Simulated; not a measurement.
# O_N in Si3N4 (P6_3/m), charge 0, part 2 of 2

Wanted: the geometry of O_N at charge 0 in Si3N4 (P6_3/m), and the states that it brings. We take a cell of 126 host atoms with 1 N taken out and 1 O put in.

Plane-wave PAW DFT, PBEsol; relaxation and single points of a defect supercell.

So far: The starting structure; Geometry, PBEsol.

### 3. Levels and charges at this geometry

Level of this step: plane-wave PAW DFT, PBEsol; single point of a neutral defect supercell on the structure relaxed with PBEsol; PAW set soft_1.

The relaxed structure is kept and the sampling changed to a 2×2×2 shifted mesh. This run also reports how far each state near the gap is spread, and the spin density at the nuclei.

The sampling is now a 2×2×2 shifted mesh.

File q0_M1.point/input.yaml:

```yaml
crystal:
  checkpoint: "../q0_M1.relax.run"
  host: checkpoint
basis:
  ecutwfc: 420
  xc_grid: 2
hamiltonian:
  xc: pbesol
  pseudopotentials: { kind: paw, paw: { folder: soft_1 }, xc_functional: pbe }
kpoints:
  mp_grid: { grid: [2, 2, 2], shift: [0.5, 0.5, 0.5] }
magnetization:
  spin_polarized: true
  initial_magnetization: 1
  spin_locking: { lock_magnetization: hard }
scf:
  occupations: { method: fermi_dirac, width: 0.01 }
  max_iter: 80
output:
  forces: true
  eigenvalues: true
  charged_corrections:
    epsilon: [4.29, 4.29, 4.37]
    static_epsilon: [8.29, 8.29, 8.25]
    defect_position: [0.576408, 0.453208, 0.583333]
  eigenstates: { localisation: true }
  populations: true
  efg: {}
checkpoint:
  read: "../q0_M1.relax.run"
  write: "../q0_M1.point.run"
  compress: false
  write_wavefunctions: false
  write_every: 100000
```

Started as:

```bash
$ dft run input.yaml --threads 8 --pin off --max-ram 22609MiB --backend cpu --events-out ev --progress --plain --runs-dir out
```

Numbers of over 12 decimals in the logs are rounded to 6 here.

Log:

```text
[...]
crystal.checkpoint: the structure is that of <dir>, a `relax` run, at its step 11: its result, under pbesol at a charge of 0 e; 126 atoms read, 0 with a starting moment; crystal.structure_sha256 for this input is
[...]
Crystal: 126 atoms, lattice volume = 1318.628 Å³
Basis set: ecut = 420 eV, 25805 PW (Γ), exchange–correlation on 180×180×120 points (8 copies of the dense FFT grid, shifted against one another)
Bands: 415, of which v1, the nominal top of the filled ones, is band 289 counted from 1 (288 counted from 0)
Symmetry: 1 space group operations
[...]
k-points: 4 of 8 (time reversal used)
[...]
Starting moments: Σ|m| = 1 μB on 126 of 126 sites; this step starts from the density that it was given
[...]
iter 1 solved again at ethr=1.33e-7 eV; its pass at ethr=3.10e-3 eV (dr2=7.68e-4 eV) is discarded
[...]
SCF iter   5: F=-61143.248998 eV  HF=-61143.248998 eV  |F-HF|=9.02e-10  |Δ(HF+E_count)|=   2.25e-8  Δρ=4.15e-7 (↑4.15e-7 ↓3.89e-7)  dr2=8.36e-9  dr2_m=4.28e-11  M=1.000 μB ∫|m|=1.044 μB  ethr=4.96e-12  ⟨swp⟩=3.5  Hψ=7924  notcnv=0
SCF 1 converged in 5 iterations: F = -61143.248998 eV  dr2 = 8.36e-9
[...]
SCF converged after 5 iterations
Magnetization: 1.0000 μB (289.0000 up, 288.0000 down)
Absolute magnetization: 1.0457 μB (∫|ρ↑−ρ↓|, with the PAW one-centre terms)
[...]
Per-site moments (μB) at R_I (Å): [(0.000222082, 0.713383), (3.3376499530535155e-5, 0.714528), (1.05642060937627e-5, 0.714845), [... 123 left out ...]
Free energy (F): -61143.248998 eV
[...]
Internal energy: -61143.248998 eV  (E = F + TS)
E sigma→0 (E₀):  -61143.248998 eV
Fermi energy:    11.198840 (↑ 11.681385, ↓ 9.823335) eV
[...]
--- Forces (eV/Å), atoms counted from 1 ---
  atom   1  Si     0.00070846    -0.00002617    -0.00012896
  atom   2  Si    -0.00015582     0.00050873    -0.00012537
  [... 38 atoms left out ...]
  atom  41  N      0.00238524    -0.00059072    -0.00264052
  [... 14 atoms left out ...]
  atom  56  Si    -0.00211700     0.00151728     0.00262551
  [... 2 atoms left out ...]
  atom  59  Si     0.00270415    -0.00383610     0.01228940
  [... 2 atoms left out ...]
  atom  62  N      0.00006304    -0.00169013     0.00104026
  [... 11 atoms left out ...]
  atom  74  N     -0.00045889     0.00103660     0.00091060
  [... 6 atoms left out ...]
  atom  81  N     -0.00346329     0.00131254    -0.00546851
  [... 1 atom left out ...]
  atom  83  O      0.00025944     0.00540946     0.00515536
  [... 17 atoms left out ...]
  atom 101  Si     0.00297753    -0.00698926    -0.00201757
  [... 6 atoms left out ...]
  atom 108  N     -0.00232124    -0.00004151     0.00164096
  [... 14 atoms left out ...]
  atom 123  N      0.00049056    -0.00382028     0.00165664
  [... 3 atoms left out ...]
  max |Σ_I F_I| component: 1.70e-5 eV/Å
--- PAW observables at the nuclei: V_zz in 10²¹ V/m², potentials from the cell's mean, atoms counted from 1 ---
  [... 80 lines on atoms farther from the defect left out ...]
  atom  41  N  V_zz =    -4.763074   η = 0.1100   by run symmetry: allowed
            electrostatic potential = -515.631172 V   contact ρ = 1403.801619 e/Å³   contact ρ_s (e/Å³): all electrons +0.264762, valence +0.283880
  [... 28 lines on atoms farther from the defect left out ...]
  atom  56  Si V_zz =    +3.915173   η = 0.2950   by run symmetry: allowed
[...]
atom  59  Si V_zz =    +1.713200   η = 0.8765   by run symmetry: allowed
[...]
atom  62  N  V_zz =    -4.551095   η = 0.2477   by run symmetry: allowed
[...]
atom  74  N  V_zz =    -4.785888   η = 0.1491   by run symmetry: allowed
[...]
atom  81  N  V_zz =    -4.544100   η = 0.0624   by run symmetry: allowed
[...]
atom  83  O  V_zz =    +8.430462   η = 0.3034   by run symmetry: allowed
[...]
atom 101  Si V_zz =    +2.295712   η = 0.7961   by run symmetry: allowed
[...]
atom 108  N  V_zz =    -4.594869   η = 0.0889   by run symmetry: allowed
[...]
atom 123  N  V_zz =    -5.055563   η = 0.0643   by run symmetry: allowed
[...]
--- Band table (eV; the first three rows and the last of 8) ---
[...]
[... further k-points left out ...]
--- Löwdin populations: 126 sites ---
  site symbol       q [e]    m [muB]
     0     Si      2.6424     0.0007
     1     Si      2.6457    -0.0000
  [... 38 atoms left out ...]
    40      N      5.8847     0.0116
  [... 14 atoms left out ...]
    55     Si      2.5861     0.0129
  [... 2 atoms left out ...]
    58     Si      2.9809     0.5807
  [... 2 atoms left out ...]
    61      N      5.9127     0.0021
  [... 11 atoms left out ...]
    73      N      5.8955     0.0001
  [... 6 atoms left out ...]
    80      N      5.8846     0.0372
  [... 1 atom left out ...]
    82      O      6.7141     0.1201
  [... 17 atoms left out ...]
   100     Si      2.6032     0.0350
  [... 6 atoms left out ...]
   107      N      5.9004     0.0034
  [... 14 atoms left out ...]
   122      N      5.8944     0.0019
  [... 3 atoms left out ...]
  spilling = 0.014113 (of n_electrons = 577.000000)
```

Run time: 4.5 min. Hardware: 8 threads of Arm Neoverse V2, shared host; peak memory 16 GiB; 31 min of CPU time.

Reading the cycles: dr2 is the Hartree energy of the density residual (eV), the measure of convergence; HF is the Harris–Foulkes estimate of the energy, which meets the free energy F at convergence.

Under PBEsol at a 2×2×2 shifted mesh the largest force component on this structure is 0.01 eV/Å.

States next to the filling edge at the first k-point, on the run's own zero (eigenstates.tsv). The participation number counts the atoms that a state is spread over, of 126; bands count from 0.

| spin | band | energy (eV) | occupation | participation | largest share on | share |
| --- | --- | --- | --- | --- | --- | --- |
| down | 282 | 7.585 | 1.00 | 48.5 | N24 | 0.05 |
| down | 283 | 7.605 | 1.00 | 60.6 | N124 | 0.03 |
| down | 284 | 7.739 | 1.00 | 27.5 | N24 | 0.08 |
| down | 285 | 7.758 | 1.00 | 29.3 | N22 | 0.06 |
| down | 286 | 7.815 | 1.00 | 78.4 | N81 | 0.02 |
| down | 287 | 7.876 | 1.00 | 56.6 | N19 | 0.04 |
| down | 288 | 11.680 | 0.00 | 6.3 | Si59 | 0.35 |
| down | 289 | 12.668 | 0.00 | 102.0 | Si44 | 0.02 |
| down | 290 | 12.694 | 0.00 | 107.8 | Si95 | 0.02 |
| down | 291 | 12.777 | 0.00 | 96.2 | Si10 | 0.02 |
| down | 292 | 12.959 | 0.00 | 91.0 | Si52 | 0.03 |
| up | 283 | 7.602 | 1.00 | 60.6 | N114 | 0.03 |
| up | 284 | 7.728 | 1.00 | 28.0 | N20 | 0.08 |
| up | 285 | 7.756 | 1.00 | 29.1 | N22 | 0.06 |
| up | 286 | 7.812 | 1.00 | 78.4 | N121 | 0.02 |
| up | 287 | 7.870 | 1.00 | 56.7 | N19 | 0.03 |
| up | 288 | 10.718 | 1.00 | 5.1 | Si59 | 0.39 |
| up | 289 | 12.642 | 0.00 | 91.6 | Si59 | 0.04 |
| up | 290 | 12.676 | 0.00 | 107.3 | Si2 | 0.02 |
| up | 291 | 12.740 | 0.00 | 98.9 | Si93 | 0.02 |
| up | 292 | 12.924 | 0.00 | 80.6 | Si59 | 0.05 |
| up | 293 | 12.971 | 0.00 | 102.7 | Si52 | 0.02 |

Under PBEsol at the first k-point of a 2×2×2 shifted mesh, the highest filled state is spin up, spread over 5 of 126 atoms, and the lowest empty one, 0.96 eV above it, is spin down, spread over 6 of 126 atoms.

Valence electrons by atom (Löwdin), nearest atoms first, with the excess over far atoms of the same element, which can also hold differences between inequivalent host sites (the log counts sites from 0):

| atom | distance from the centre (Å) | electrons | excess |
| --- | --- | --- | --- |
| O83 | 0.49 | 6.714 | - |
| Si101 | 1.76 | 2.603 | -0.041 |
| Si59 | 1.85 | 2.981 | 0.337 |
| Si56 | 1.90 | 2.586 | -0.058 |
| N74 | 2.75 | 5.896 | -0.009 |
| N123 | 2.77 | 5.894 | -0.010 |
| N108 | 2.81 | 5.900 | -0.004 |
| N62 | 2.85 | 5.913 | 0.008 |

The largest moments in the atoms' spheres: Si59 0.12, O83 0.11, N66 0.04, N81 0.04, N41 0.02, Si12 0.01 μB.

Contact couplings A = (2/3) μ0 ge μB gN μN ρs / (2S h), for each element's most abundant magnetic isotope:

| atom | isotope | distance from the centre (Å) | contact spin density (e/Å³) | A (MHz) |
| --- | --- | --- | --- | --- |
| Si59 | 29Si | 1.85 | 7.71 | -1015.7 |
| O83 | 17O | 0.49 | 2.73 | -244.8 |
| Si12 | 29Si | 4.47 | 0.400 | -52.6 |
| N81 | 14N | 2.91 | 0.620 | 29.7 |
| Si17 | 29Si | 4.46 | 0.208 | -27.4 |
| Si54 | 29Si | 3.31 | 0.149 | -19.6 |
| N66 | 14N | 2.97 | 0.386 | 18.5 |
| Si14 | 29Si | 3.33 | 0.113 | -14.8 |
| Si96 | 29Si | 4.38 | 0.0969 | -12.8 |
| N41 | 14N | 2.91 | 0.265 | 12.7 |

From the caveats of place-levels on the PBEsol run of this state at a 2×2×2 shifted mesh, each cut to its opening words:

- charge 0 (1 μB): flagged: stability check not made

### 4. Outcome

```
charge                                                                 : 0
total moment                                                           : 1.00 μB, locked in the input
energy gained in the first finished relaxation of this state as set up : 5.17 eV, from the randomly displaced start
largest displacement from the ideal sites                              : 0.49 Å
neighbours of O83                                                      : Si 1.65, Si 1.65, Si 2.33, N 2.57, N 2.59, N 2.60 Å
move of O83 off its site                                               : 0.49 Å
highest filled state at the first k-point                              : spin up, spread over 5 of 126 atoms
lowest empty state at the first k-point                                : 0.96 eV above it, spin down, spread over 6 of 126 atoms
largest contact hyperfine coupling                                     : -1016 MHz (29Si, Si59)
```

What this shows: At charge 0 the cell relaxes by 5.17 eV from its start (a figure that depends in part on that start) in its first finished relaxation; after the last one (PBEsol) atoms stand up to 0.49 Å from the ideal sites; at the first k-point the highest filled state is spread over 5 of 126 atoms and the lowest empty one lies 0.96 eV above it. place-levels (PBEsol) holds charge 0 at 1 μB, and puts (+1/0) at 3.50 eV (no change of the lowest state) and (0/−1) at 2.56 eV (no change of the lowest state) above the valence top, with a gap of 4.19 eV. The energy fell by 5.175 eV from the randomly displaced start; against the sites as typed, O83 ends farthest off, by 0.49 Å, once the mean shift is taken out. Keep in mind: the images are only 8.7 Å apart; PBEsol makes the gap too small and tends to spread out bound carriers.

[Logs are printed without paths, hosts, clocks, repeated set-up lines and the standing remarks that a program may print on its own settings, such as how far it seeks lower states.]

[Hosts, paths, dates, database ids (printed as entryN), source tags and the programs' standing remarks are cut or masked in the printed files.]

[A defect's name tells the site on which it was built; relaxed atoms can leave that site.]

[For some hosts the program warned that the k-mesh of the response run may be too coarse for force constants and the static dielectric constant; such warnings are not shown here.]
